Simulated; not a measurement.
# Magnetic state of KCo2Se2 from several starts, part 2 of 2

Does KCo2Se2 prefer parallel or opposed moments?

Plane-wave spin-polarised DFT; first run at PBEsol with U = 3.5 eV on Co d; each input names its own settings.

So far, largest site moment (μB): step 2 (start 1: ferro ++) 1.60; step 3 (run 2 (antiferro +−)) 1.83.

In doubt: couplings from runs with rigid moments are approximate, which bears on exchange couplings and what follows from them.

## (4) Order 3, typed as antiferro q=(0,1/2,0) +−+−

Level of this step: PBEsol with U = 3.5 eV on Co d; plane-wave spin-polarised DFT, collinear, default PAW files, self-consistent single point.

Wavevectors q are in fractions of the reciprocal vectors of the first cell as typed.

The shells start from the occupation matrices of the lowest run so far, in the hope that the orders share one orbital state.

This order needs a doubled cell of 10 atoms.

Input file input.yaml:

```yaml
crystal:
  lattice:
    - [-1.948806, 1.948806, 6.67027]
    - [3.897612, -3.897612, 13.34054]
    - [1.948806, 1.948806, -6.67027]
  atoms:
    - { symbol: K, position: [0.0, 0.0, 0.0] }
    - { symbol: K, position: [0.0, 0.5, 0.0] }
    - { symbol: Co, position: [0.25, 0.375, 0.5], spin: 3.0 }
    - { symbol: Co, position: [0.25, 0.875, 0.5], spin: -3.0 }
    - { symbol: Co, position: [0.75, 0.125, 0.5], spin: 3.0 }
    - { symbol: Co, position: [0.75, 0.625, 0.5], spin: -3.0 }
    - { symbol: Se, position: [0.349074, 0.174537, 0.0] }
    - { symbol: Se, position: [0.349074, 0.674537, 0.0] }
    - { symbol: Se, position: [0.650926, 0.325463, 0.0] }
    - { symbol: Se, position: [0.650926, 0.825463, 0.0] }
magnetization:
  spin_polarized: true
kpoints:
  mp_grid: { grid: [12, 6, 12] }
hamiltonian:
  xc: pbesol
  hubbard:
    occupation_matrices:
      a1_more:
        matrix:
          - [0.9805, 0.0, 0.0, -0.003, 0.0]
          - [0.0, 0.9523, 0.0, 0.0, 0.0]
          - [0.0, 0.0, 0.9794, 0.0, 0.0]
          - [-0.003, 0.0, 0.0, 0.9765, 0.0]
          - [0.0, 0.0, 0.0, 0.0, 0.9698]
      a1_less:
        matrix:
          - [0.8987, 0.0001, 0.0, 0.2044, 0.0]
          - [0.0001, 0.7429, 0.0, -0.0005, 0.0]
          - [0.0, 0.0, 0.1518, 0.0, 0.0004]
          - [0.2044, -0.0005, 0.0, 0.2165, 0.0]
          - [0.0, 0.0, 0.0004, 0.0, 0.9672]
      a2_more:
        matrix:
          - [0.9805, 0.0, 0.0, -0.003, 0.0]
          - [0.0, 0.9523, 0.0, 0.0, 0.0]
          - [0.0, 0.0, 0.9794, 0.0, 0.0]
          - [-0.003, 0.0, 0.0, 0.9765, 0.0]
          - [0.0, 0.0, 0.0, 0.0, 0.9698]
      a2_less:
        matrix:
          - [0.8987, 0.0, 0.0, 0.2044, 0.0]
          - [0.0, 0.7429, 0.0, 0.0, 0.0]
          - [0.0, 0.0, 0.1518, 0.0, 0.0]
          - [0.2044, 0.0, 0.0, 0.2165, 0.0]
          - [0.0, 0.0, 0.0, 0.0, 0.9672]
    sites:
      - { site: 2, l: d, u_eff: 3.5, starting_ns: [{ spin: up, occupation_matrix: a1_more }, { spin: down, occupation_matrix: a1_less }] }
      - { site: 3, l: d, u_eff: 3.5, starting_ns: [{ spin: up, occupation_matrix: a1_less }, { spin: down, occupation_matrix: a1_more }] }
      - { site: 4, l: d, u_eff: 3.5, starting_ns: [{ spin: up, occupation_matrix: a2_more }, { spin: down, occupation_matrix: a2_less }] }
      - { site: 5, l: d, u_eff: 3.5, starting_ns: [{ spin: up, occupation_matrix: a2_less }, { spin: down, occupation_matrix: a2_more }] }
    projectors: ortho-atomic
scf:
  occupations: { method: fermi_dirac, width: 0.05 }
  lower_state_search: "off"
checkpoint:
  write: ground.run
  compress: false
  write_wavefunctions: false
  write_every: 100000
```

The run is started by

```bash
> dft run input.yaml --threads 4 --pin off --max-ram 8192MiB --backend cpu --events-out ev --progress --plain --runs-dir out
```

Numbers of over 12 decimals in the logs are rounded to 6 here.

The program printed:

```text
[...]
Crystal: 10 atoms, lattice volume = 202.661 Å³
Basis set: ecut = 420 eV, 3949 PW (Γ), FFT grids on a1+a3, a2+2a3, a3
Bands: 98, of which v1, the nominal top of the filled ones, is band 75 counted from 1 (74 counted from 0)
Symmetry: 2 space group operations
k-points: 242 of 864 (time reversal used)
[...]
Free energy (F): -45097.456131 eV
[...]
Internal energy: -45097.442224 eV  (E = F + TS)
E sigma→0 (E₀):  -45097.449178 eV
Entropy (-TS):   -0.013907 eV (-1.391 meV/atom)
Fermi energy:    10.089184 eV
[...]
--- Specified on-site occupations, and those of the state reported ---
  electrons in the specified blocks: 31.3424 specified, 31.2895 found
[...]
Occupation matrices written to <dir>
[key lines of the parts left out:]
SCF converged after 29 iterations
Magnetization: 0.0000 μB (75.0000 up, 75.0000 down)
```

Run time: 2.7 min. Hardware: 4 threads of Intel Xeon Platinum 8559C (Emerald Rapids), shared host; peak memory 5.9 GiB.

Site moment by atom:

```tsv
atom	site moment (μB)
K1	0.00
K2	0.00
Co3	1.88
Co4	-1.88
Co5	1.88
Co6	-1.88
Se7	0.05
Se8	-0.05
Se9	0.05
Se10	-0.05
```

The run ends antiferromagnetic, with moments up to 1.88 μB, 16.2 meV an atom below the first run in free energy.

## (5) Start 4: antiferro q=(0,0,1/2) +−+−

The shells start from the occupation matrices of the lowest run so far, in the hope that the orders share one orbital state.

This order needs a doubled cell of 10 atoms.

This run holds the same structure in another cell (b 14.434 → 7.217 Å, c 7.217 → 14.434 Å).

input.yaml, the sections that differ from step 4:

```yaml
crystal:
  lattice:
    - [-1.948806, 1.948806, 6.67027]
    - [1.948806, -1.948806, 6.67027]
    - [3.897612, 3.897612, -13.34054]
  atoms:
    - { symbol: K, position: [0.0, 0.0, 0.0] }
    - { symbol: K, position: [0.0, 0.0, 0.5] }
    - { symbol: Co, position: [0.25, 0.75, 0.25], spin: 3.0 }
    - { symbol: Co, position: [0.25, 0.75, 0.75], spin: -3.0 }
    - { symbol: Co, position: [0.75, 0.25, 0.25], spin: 3.0 }
    - { symbol: Co, position: [0.75, 0.25, 0.75], spin: -3.0 }
    - { symbol: Se, position: [0.349074, 0.349074, 0.0] }
    - { symbol: Se, position: [0.349074, 0.349074, 0.5] }
    - { symbol: Se, position: [0.650926, 0.650926, 0.0] }
    - { symbol: Se, position: [0.650926, 0.650926, 0.5] }
kpoints:
  mp_grid: { grid: [12, 12, 6] }
# magnetization, hamiltonian, scf, checkpoint: as in step 4
```

The program printed:

```text
[...]
with nothing else changed it takes a maximum of at least 8.30 GiB, with nothing to spare, and 9.13 GiB leaves up to a tenth: --max-ram 9.13GiB where that set the maximum, else more of the term that did, and with no share typed, where 9.13 GiB is over 0.88 of the host's memory or its container's limit, a share of 0.88 or more that holds the maximum too (--max-ram-frac F), where one does; The budget is ten elevenths of [...]
```

Wall time 4.6 s (4 threads); peak memory 2.7 GiB.

The run ended with an error.

The program's message: “Error: memory limit exceeded: the `scf loop` phase needs 8.29 GiB against the run's memory maximum of 8.00 GiB; largest carriers: wavefunctions 5.04 GiB, hubbard atomic tables 2.21 GiB, unmodelled-tai …”

The program's reason: memory limit exceeded: the `scf loop` phase needs 8.29 GiB against the run's memory maximum of 8.00 GiB.

## (6) Order 5, typed as ferro ++

The density is converged from the given moments; the state reached depends on that start.

An open shell under U can end in several orbital states, so this order is run again from the occupation matrices of the lowest run so far.

Input file input.yaml:

```yaml
crystal:
  lattice:
    - [-1.948806, 1.948806, 6.67027]
    - [1.948806, -1.948806, 6.67027]
    - [1.948806, 1.948806, -6.67027]
  atoms:
    - { symbol: K, position: [0.0, 0.0, 0.0] }
    - { symbol: Co, position: [0.25, 0.75, 0.5], spin: 3.0 }
    - { symbol: Co, position: [0.75, 0.25, 0.5], spin: 3.0 }
    - { symbol: Se, position: [0.349074, 0.349074, 0.0] }
    - { symbol: Se, position: [0.650926, 0.650926, 0.0] }
magnetization:
  spin_polarized: true
kpoints:
  mp_grid: { grid: [12, 12, 12] }
hamiltonian:
  xc: pbesol
  hubbard:
    occupation_matrices:
      a1_more:
        matrix:
          - [0.9805, 0.0, 0.0, -0.003, 0.0]
          - [0.0, 0.9523, 0.0, 0.0, 0.0]
          - [0.0, 0.0, 0.9794, 0.0, 0.0]
          - [-0.003, 0.0, 0.0, 0.9765, 0.0]
          - [0.0, 0.0, 0.0, 0.0, 0.9698]
      a1_less:
        matrix:
          - [0.8987, 0.0001, 0.0, 0.2044, 0.0]
          - [0.0001, 0.7429, 0.0, -0.0005, 0.0]
          - [0.0, 0.0, 0.1518, 0.0, 0.0004]
          - [0.2044, -0.0005, 0.0, 0.2165, 0.0]
          - [0.0, 0.0, 0.0004, 0.0, 0.9672]
      a2_more:
        matrix:
          - [0.9805, 0.0, 0.0, -0.003, 0.0]
          - [0.0, 0.9523, 0.0, 0.0, 0.0]
          - [0.0, 0.0, 0.9794, 0.0, 0.0]
          - [-0.003, 0.0, 0.0, 0.9765, 0.0]
          - [0.0, 0.0, 0.0, 0.0, 0.9698]
      a2_less:
        matrix:
          - [0.8987, 0.0, 0.0, 0.2044, 0.0]
          - [0.0, 0.7429, 0.0, 0.0, 0.0]
          - [0.0, 0.0, 0.1518, 0.0, 0.0]
          - [0.2044, 0.0, 0.0, 0.2165, 0.0]
          - [0.0, 0.0, 0.0, 0.0, 0.9672]
    sites:
      - { site: 1, l: d, u_eff: 3.5, starting_ns: [{ spin: up, occupation_matrix: a1_more }, { spin: down, occupation_matrix: a1_less }] }
      - { site: 2, l: d, u_eff: 3.5, starting_ns: [{ spin: up, occupation_matrix: a2_more }, { spin: down, occupation_matrix: a2_less }] }
    projectors: ortho-atomic
scf:
  occupations: { method: fermi_dirac, width: 0.05 }
  lower_state_search: "off"
checkpoint:
  write: ground.run
  compress: false
  write_wavefunctions: false
  write_every: 100000
```

The program printed:

```text
[...]
Crystal: 5 atoms, lattice volume = 101.331 Å³
Basis set: ecut = 420 eV, 1971 PW (Γ), FFT grids on a1+a3, a2+a3, a3
Bands: 49, of which v1, the nominal top of the filled ones, is band 38 counted from 1 (37 counted from 0)
Symmetry: 2 space group operations
k-points: 476 of 1728 (time reversal used)
[...]
Free energy (F): -22548.660216 eV
[...]
Internal energy: -22548.645062 eV  (E = F + TS)
E sigma→0 (E₀):  -22548.652639 eV
Entropy (-TS):   -0.015154 eV (-3.031 meV/atom)
Fermi energy:    10.035103 eV
[...]
--- Specified on-site occupations, and those of the state reported ---
  electrons in the specified blocks: 15.6712 specified, 15.6063 found
[...]
Occupation matrices written to <dir>
[key lines of the parts left out:]
SCF converged after 21 iterations
Magnetization: 4.5281 μB (39.7640 up, 35.2360 down)
```

Wall time 1.9 min (4 threads); peak memory 3.6 GiB; 7.6 min of CPU time.

The run ends ferromagnetic, with moments up to 1.94 μB, 2.59 meV an atom below the first run in free energy.

It lies 2.59 meV an atom below the earlier run of this order.

For the largest site moment, step 2 gave 1.60 μB; this run, with lower state search off and start orbitals matrices of the lowest run, gives 1.94 μB (+21 %).

## (7) The states side by side

Lowest of the starts tried; no proof of the ground state. Ranking, by row:

```tsv
typed order	final state	order kept	energy over the lowest (meV an atom)	energy (meV a magnetic atom)	largest moment (μB)	net moment (μB a cell)	atoms
antiferro +-	antiferromagnetic	yes	0	0	1.829	0	5
antiferro q=(0,1/2,0) +-+-	antiferromagnetic	yes	6.342	15.85	1.877	0	10
ferro ++	ferromagnetic	yes	19.91	49.78	1.938	4.528	5
```

## (8) Check by the couplings

Couplings from a run on the lowest state (rigid moments), for some of the shells:

```tsv
pair	distance (Å)	mean J (meV)	range within the shell (meV)
Co–Co	2.76	-5.25	0
Co–Co	3.90	-2.57	16
Co–Co	5.51	0.0670	0
Co–Co	6.16	-0.204	0.30
Co–Co	6.67	-0.885	1.2
Co–Co	7.22	-0.185	0
Co–Co	7.73	-0.0955	0.12
Co–Co	7.80	-0.226	0.87
```

With E = −Σ J e·e over ordered pairs, summed pair by pair out to 11.69 Å, the orders cost (meV a magnetic atom):

```tsv
typed order	self-consistent	from the couplings
antiferro +-	0.0	0.0
antiferro q=(0,1/2,0) +-+-	15.9	42.3
ferro ++	49.8	51.7
```

## (9) Summary of results

| Item | Value |
| --- | --- |
| lowest state found | antiferromagnetic (typed antiferro +−) |
| largest site moment in that state | 1.83 μB |
| net moment a cell in that state | 0 μB |
| next state | antiferromagnetic, 15.9 meV a magnetic atom higher |

In words: Of the runs that finished, the antiferromagnetic state from the start «antiferro +−» lies lowest, with moments up to 1.83 μB, 16 meV a magnetic atom below the next, another antiferromagnetic state. The moments on Co change by no more than 6 % between the orders, so they keep their size. A coupling run on the lowest state with moments reads a negative rotation (-50 meV a cell at q = (0.21, -0.21, 0.21) of its cell, a point of a coarse mesh), so another order, collinear or not, may lie lower; for orders in the ranking the self-consistent energies outweigh this reading. Some runs did not keep the orbital occupations they were started from; how far that moves their energies was not tested. The couplings rank the orders as the self-consistent runs do; the largest miss is 26.4 meV, on an order at 15.9 meV. Not in the ranking, since the run did not finish: «antiferro q=(0,0,1/2) +−+−».

Caveats: Only free energies at a smearing of 0.05 eV are compared; with states at the Fermi level the differences shift at zero width. Only the starts of this study were tried, which is no proof of the ground state: further patterns and wavevectors are not in the ranking. The cell is a computed entry of a database, at its computed volume; whether it is the phase that this substance takes at low temperature was not checked, so the results belong to this structure alone. The program's own search for lower states was off in the run that this rests on. This state has no gap, for one spin at least. Whether the real crystal is a metal was not checked: correlation or a distortion that this level or cell lacks can open a gap in such compounds, and a U can create order in a metal.

[Logs and program files are shortened in this print: banners, set-up blocks, solver, clock and traceback lines can be left out without a mark of their own.]

[Logs are printed without paths, hosts, clocks, repeated set-up lines and the standing remarks that a program may print on its own settings, such as how far it seeks lower states.]

[Hosts, paths, dates, database ids (printed as entryN), source tags and the programs' standing remarks are cut or masked in the printed files.]

[Where a cell is said to come from a database of computed structures, the database is the Materials Project.]
